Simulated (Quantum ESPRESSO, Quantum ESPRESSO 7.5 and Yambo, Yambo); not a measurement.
**How the form of the self-energy moves the gap of TePb (Fm-3m)**

How much does the gap of TePb (Fm-3m) depend on the approximation to the self-energy?

Program: Quantum ESPRESSO 7.5 and Yambo 5.3.0. Level of theory: PBE and many-body steps on it, plane waves. Results are calculated unless marked as measured.

**The experiments to reproduce.**

- Gap 0.19 eV: direct gap at L; earlier experiment (Expt. column of Table 1); 4 K; bulk crystal (literature value) (quoted in “Electronic band structure of epitaxial PbTe (111) thin films observed by angle-resolved photoemission spectroscopy”, 2017, arxiv:1704.07516).

- Gap 0.37 eV: thermally activated gap from Seebeck maximum; Seebeck coefficient maximum; bulk crystal (Bridgman-grown p-type crystal, maximum near 450-500 K) (“Site-Specific Contributions to the Band Inversion in a Topological Crystalline Insulator”, 2015, arxiv:1506.06328).

- Gap 0.32 eV: direct gap at L; earlier experiment (Expt. column of Table 1); 300 K; bulk crystal (literature value) (quoted in “Electronic band structure of epitaxial PbTe (111) thin films observed by angle-resolved photoemission spectroscopy”, 2017, arxiv:1704.07516).

## Step 1: The starting structure

The structure is cubic, space group Fm-3m (No. 225). The conventional cell has a = 6.462 Å, b = 6.462 Å, c = 6.462 Å, α = 90.00°, β = 90.00°, γ = 90.00°. Nearest to Te lie 6 Pb at 3.23 Å. Nearest to Pb lie 6 Te at 3.23 Å. Farther neighbours and most contacts between anions are not listed.

The cell and positions come from the Crystallography Open Database and are kept as given unless a step says otherwise. Spin-orbit coupling is left out unless a step names it.

## Step 2: Empty states on the mesh, 4×4×4 mesh, 456 bands

This step: Quantum ESPRESSO 7.5; DFT, PBE, plane waves, norm-conserving pseudopotentials.

The sums over transitions need many empty states on a uniform mesh; this step solves for them.

pw.in reads:

```
&control
  calculation = 'nscf'
  prefix = 'x'
  outdir = 'o'
  pseudo_dir = 'pseudo'
/
&system
  ibrav = 0
  nat = 2
  ntyp = 2
  ecutwfc = 88.0
  nbnd = 456
  force_symmorphic = .true.
/
&electrons
  conv_thr = 1e-9
  electron_maxstep = 80
  diago_full_acc = .true.
  diago_thr_init = 5e-6
/
ATOMIC_SPECIES
  Te 127.6 Te.upf
  Pb 207.2 Pb.upf
CELL_PARAMETERS angstrom
  -0.0000000000 3.2310000000 3.2310000000
  3.2310000000 0.0000000000 3.2310000000
  3.2310000000 3.2310000000 0.0000000000
ATOMIC_POSITIONS crystal
  Te 0.5000000000 0.5000000000 0.5000000000
  Pb 0.0000000000 0.0000000000 0.0000000000
K_POINTS automatic
  4 4 4 0 0 0
```

Launch:

```console
$ OMP_NUM_THREADS=1 mpirun -n 8 pw.x -nk 4 -in pw.in > pw.out
```

Output:

```text
Program PWSCF v.7.5 starts

     This program is part of the open-source Quantum ESPRESSO suite
     for quantum simulation of materials; please cite
         "P. Giannozzi et al., J. Phys.:Condens. Matter 21 395502 (2009);
         "P. Giannozzi et al., J. Phys.:Condens. Matter 29 465901 (2017);
         "P. Giannozzi et al., J. Chem. Phys. 152 154105 (2020);
     in publications or presentations arising from this work. More details at

     Atomic positions and unit cell read from directory:
     o/x.save/

     Message from routine setup:
[...]
-148.2927-129.0559 -98.3157 -98.3157 -98.3157 -70.7414 -70.7414 -70.7414
[...]
[... 45 further rows ...]
   193.5160 194.3123 194.3123 195.0343 195.4684 196.6236 196.6236 196.9474
   196.9474 197.3605 197.4478 197.4478 199.0269 199.0269 199.1610 199.4570

          k = 0.3536 0.0000 0.0000 (  6374 PWs)   bands (ev):

     [... further k-points ...]

     highest occupied, lowest unoccupied level (ev):    10.5849   11.3227

     XML data file, pseudopotentials, collected wavefunctions

=------------------------------------------------------------------------------=
   JOB DONE.
=------------------------------------------------------------------------------=
```

Wall time 57 s (8 MPI ranks of Arm Neoverse V2, shared host); peak memory 1.6 GiB.

Numbers from this step:

* gap: 0.7378 eV
* k of the valence top: 0, 0, -0.5
* k of the conduction bottom: 0, 0, -0.5
* least direct gap: 0.7378 eV
* k points computed: 8
* lowest point of the top converged band, above the valence top: 186.0499 eV

On this mesh the gap is 0.738 eV.

The density comes from a self-consistent run that is not shown.

## Step 3: Conversion and set-up

This step: Yambo 5.3.0; conversion and set-up on PBE, plane waves, norm-conserving pseudopotentials.

The states are converted to the many-body program's format and the q mesh is built.

Launch:

```console
$ (cd o/x.save; p2y > p2y.log; mv SAVE ../..); yambo > setup.log
```

Output:

```text
 Yambo, version 5.3.0

 [02] CORE Variables Setup
 =========================

  [02.01] Unit cells
  ==================

  Cell kind             :  FCC
  Atoms in the cell     :  Te  Pb
  number of Te atoms    :  1
  number of Pb atoms    :  1

  List of atomic masses
  Mass of Te    :  127.6000
  Mass of Pb    :  207.2000

  List of atomic coordinates    : [cc]
  Te1       :  6.105705  6.105705  6.105705  order 1
  Pb1       :  0.000000  0.000000  0.000000  order 2

  Alat factors          :  6.105705  6.105705  6.105705 [a.u.]
  Direct lattice volume :  455.2369 [a.u.]
[...]
==========================================

 IBZ Q-points                                      :   8
 BZ  Q-points                                      :   64

 K/Q-points units:
 rlu = crystal or reduced units; cc = cartesian coordinates; iku = interal k-units

 Q [1]          [rlu]:  0.000000  0.000000  0.000000
 Q [2]          [rlu]:  0.12654E-17  0.12654E-17  0.25000
 Q [3]          [rlu]: -0.25308E-17 -0.25308E-17 -0.50000
[...]
Q [7]          [rlu]: -0.14476E-16 -0.50000     -0.50000
 Q [8]          [rlu]:  0.250000 -0.500000 -0.250000

  [03.01] X indexes
  =================

   [03.01.01] Sigma indexes
   ========================

 [06] Game Over & Game summary
```

## Step 4: G0W0, Godby-Needs plasmon pole

G0W0 replaces the xc potential by the self-energy, built once from these orbitals. Only a window of levels is corrected, while the sums run over the empty bands that the input names.

This step: G0W0 on PBE, plane waves, norm-conserving pseudopotentials.

gw2.in reads:

```
HF_and_locXC
gw0
dyson
ppa
em1d
rim_cut
RandQpts= 1000000
RandGvec= 1 RL
EXXRLvcs= 88 Ry
VXCRLvcs= 352 Ry
Chimod= "HARTREE"
% BndsRnXp
 1 | 199 |
%
NGsBlkXp= 15.5 Ry
% LongDrXp
 1 | 1 | 1 |
%
% GbndRnge
 1 | 199 |
%
DysSolver= "n"
ExtendOut
PPAPntXp= 27.21138 eV
% QPkrange
 3 | 3 | 22 | 25 |
 1 | 1 | 22 | 25 |
%
```

Launch:

```console
$ OMP_NUM_THREADS=1 mpirun -n 8 yambo -F gw2.in -J gw2 -C gw2 > gw2.log
```

Output:

```text
 Yambo, version 5.3.0

 [02] CORE Variables Setup
 =========================

  [... cell, symmetries and grids as in the set-up ...]

  [02.05] Energies & Occupations
  ==============================

  [X] === General ===
  [X] Electronic Temperature                        :  0.000000  0.000000 [eV K]
  [X] Bosonic    Temperature                        :  0.000000  0.000000 [eV K]
  [X] Finite Temperature mode                       : no
  [X] El. density                                   :  0.68189E+24 [cm-3]
  [X] Fermi Level                                   :  10.58492 [eV]

  [X] === Gaps and Widths ===
  [X] Conduction Band Min                           :  0.737769 [eV]
  [X] Valence Band Max                              :  0.000000 [eV]
  [X] Filled Bands                                  :  23
  [X] Empty Bands                                   :    24   456
  [X] Direct Gap                                    :  0.737769 [eV]
  [X] Direct Gap localized at k                     :  3
  [X] Indirect Gap                                  :  0.737769 [eV]
  [X] Indirect Gap between kpts                     :  3  3
  [X] Last valence band width                       :  2.797112 [eV]
  [X] 1st conduction band width                     :  3.341498 [eV]

 [03] Transferred momenta grid and indexing
 ==========================================

 IBZ Q-points                                      :   8
 BZ  Q-points                                      :   64

 K/Q-points units:
 rlu = crystal or reduced units; cc = cartesian coordinates; iku = interal k-units

 Q [1]          [rlu]:  0.000000  0.000000  0.000000
 Q [2]          [rlu]:  0.12654E-17  0.12654E-17  0.25000
 Q [3]          [rlu]: -0.25308E-17 -0.25308E-17 -0.50000
 Q [4]          [rlu]:  0.72382E-17  0.25000      0.25000
 Q [5]          [rlu]:  0.11223E-16  0.25000      0.50000
 Q [6]          [rlu]: -0.25308E-17  0.25000     -0.25000
 Q [7]          [rlu]: -0.14476E-16 -0.50000     -0.50000
 Q [8]          [rlu]:  0.250000 -0.500000 -0.250000

 [04] Coloumb potential Random Integration (RIM)
 ===============================================

  [04.01] RIM initialization
  ==========================

  * Diagonal components only detected *

  8 x (sBL volume)        :  0.068110 [a.u.]
  sBZ random points       :  1000000
  Points outside the sBZ  :   7968281
  RL volume               :  0.544882 [a.u.]
  Integrated volume       :  0.547051 [a.u.]

  [04.02] RIM integrals
  =====================

  Gamma point sphere radius             :  0.074078 [a.u.]
  Points outside the sphere             :   800476
  [Int_sBZ(q=0) 1/q^2]*(Vol_sBZ)^(-1/3) =:  7.776341
                                 should be <:  7.795600

  Summary of Coulomb integrals for non-metallic bands |Q|[au] RIM/Bare

  Q [1] 0.100000E-4 0.997530 * Q [2] 0.222800 1.068455
  Q [4] 0.257267 1.068048 * Q [6] 0.363830 1.030576
  Q [5] 0.426629 1.023062 * Q [3] 0.445599 1.020719
  Q [7] 0.514534 1.016898 * Q [8] 0.575266 1.013869

 [WARNING] [Xp] User bands 1-199 break level degeneracy

 [05] Dipoles
 ============

  [05.01] Setup: observables and procedures
  =========================================

  [WARNING] [x,Vnl] slows the Dipoles computation. To neglect it rename the ns.kb_pp file

 [06] Dynamic Dielectric Matrix (PPA)
 ====================================

 [SLK-Inversion]  Pools        :  2
 [SLK-Inversion]  BLACS grid   :  2  2

 [WR./gw2//ndb.pp]---------------------------------------------------------------
  Brillouin Zone Q/K grids (IBZ/BZ)                :    8   64    8   64
  RL vectors                                       :   7631 [WF]
  Coulomb cutoff potential                         : none
  Electronic Temperature                           :  0.000000 [K]
  Bosonic    Temperature                           :  0.000000 [K]
  PPA    diel. fun.  energies                      : Perdew, Burke & Ernzerhof(X)+Perdew, Burke & Ernzerhof(C)
  wavefunctions                                    : Perdew, Burke & Ernzerhof(X)+Perdew, Burke & Ernzerhof(C)
  Global Gauge                                     : length
  X matrix size                                    :   537
  X band range                                     :    1  199
  X e/h energy range                               : -1.000000 -1.000000 [eV]
  X Time ordering                                  : R
  X Hxc Kernel                                     : HARTREE
  X Drude frequency                                :  0.000000  0.000000
  X poles                                          :  100.0000 [o/o]
  RL vectors in the sum                            :   7631
  [r,Vnl] included                                 : yes
  Field direction                                  :  0.577350E-5  0.577350E-5  0.577350E-5
  BZ energy Double Grid                            : no
  BZ energy DbGd points                            : 0
  BZ Q point size factor                           : -1.000000
  X Optical Averaged directions                    : none

 [07] Local Exchange-Correlation + Non-Local Fock
 ================================================

 [VXC] Plane waves :   50701
 [EXS] Plane waves :   6423

 QP @ state[ 1 ] K range:  1  1
 QP @ state[ 1 ] b range:  22  25
 QP @ state[ 2 ] K range:  3  3
 QP @ state[ 2 ] b range:  22  25

 [xc] Functional : Perdew, Burke & Ernzerhof(X)+Perdew, Burke & Ernzerhof(C)
 [xc] LIBXC used to calculate xc functional
  PP Number of Atomic Species                      :  2
  NLCC RL compoments                               :   50701
  PP Number of Atomic Species                      :  2
  NLCC RL compoments                               :   50701

 [xc] E_xc :  -36.33993 [Ha]
      E_xc :  -72.67985 [Ry]

  Local XC kind (lXC) : Perdew, Burke & Ernzerhof(X)+Perdew, Burke & Ernzerhof(C)
  Non-Local XC kind (nlXC) : Hartree-Fock

  Corrections @ K [1] :  [eV]
 <22|nlXC|22> = -14.28362 -0.94986E-17 <22|lXC|22> = -12.32322 -0.94384E-16
 <23|nlXC|23> = -14.28361  0.18324E-17 <23|lXC|23> = -12.32322 -0.18817E-20
 <24|nlXC|24> = -7.103757  0.87236E-18 <24|lXC|24> = -11.61031  0.20463E-19
 <25|nlXC|25> = -7.103549  0.15344E-17 <25|lXC|25> = -11.61031  0.94669E-16

  Corrections @ K [3] :  [eV]
 <22|nlXC|22> = -14.45687 -0.19927E-17 <22|lXC|22> = -12.69163 -0.70803E-16
 <23|nlXC|23> = -13.78948  0.98672E-17 <23|lXC|23> = -13.00956 -0.59025E-16
 <24|nlXC|24> = -7.211472 -0.37320E-17 <24|lXC|24> = -10.33769 -0.94403E-16
 <25|nlXC|25> = -7.562364 -0.77562E-18 <25|lXC|25> = -10.66489 -0.10622E-15

 [08] Dyson equation: Newton solver
 ==================================

  [08.01] G0W0 (W PPA)
  ====================

  [  GW  ] Bands range     :    1  199
  [GW/PPA] G damping       :  0.100000 [eV]

  QP @ state[ 1 ] K range:  1  1
  QP @ state[ 1 ] b range:  22  25
  QP @ state[ 2 ] K range:  3  3
  QP @ state[ 2 ] b range:  22  25

   Sc/G bands                                       :    1  199
   Sc/G damping                                     :  0.100000 ev
   Sc bands terminator                              : no
   Sx RL components                                 :   6423

   QP @ state[ 1 ] K range                          :  1  1
   QP @ state[ 1 ] b range                          :  22  25
   QP @ state[ 2 ] K range                          :  3  3
   QP @ state[ 2 ] b range                          :  22  25
   GF energies kind                                 : Perdew, Burke & Ernzerhof(X)+Perdew, Burke & Ernzerhof(C)
   GF WF`s kind                                     : Perdew, Burke & Ernzerhof(X)+Perdew, Burke & Ernzerhof(C)
   Xs energies kind                                 : Perdew, Burke & Ernzerhof(X)+Perdew, Burke & Ernzerhof(C)
   Xs WF`s kind                                     : Perdew, Burke & Ernzerhof(X)+Perdew, Burke & Ernzerhof(C)

 [11] Game Over & Game summary
```

Numbers from this step:

* G0W0 gap on the points computed: 0.9134 eV
* starting gap on the mesh: 0.7378 eV
* k of the valence top: 0, 0, -0.5
* k of the conduction bottom: 0, 0, -0.5
* least direct G0W0 gap on the computed points: 0.9134 eV
* Z at the valence top: 0.7968
* Z at the conduction bottom: 0.8061

The gap on the mesh goes from 0.74 eV to 0.91 eV, a correction of +0.18 eV.

[end of part 1 of 2]

[Paths, hosts, dates, memory and timing lines, banners, echoed tables and standing remarks are left out of the program output.]

[Logs are printed without paths, hosts, clocks, repeated set-up lines and the standing remarks that a program may print on its own settings, such as how far it seeks lower states.]

[Runs of the session that timed out or met a known fault of the program may be left out.]

[Hosts, paths, dates, database ids (printed as entryN), source tags and the programs' standing remarks are cut or masked in the printed files.]
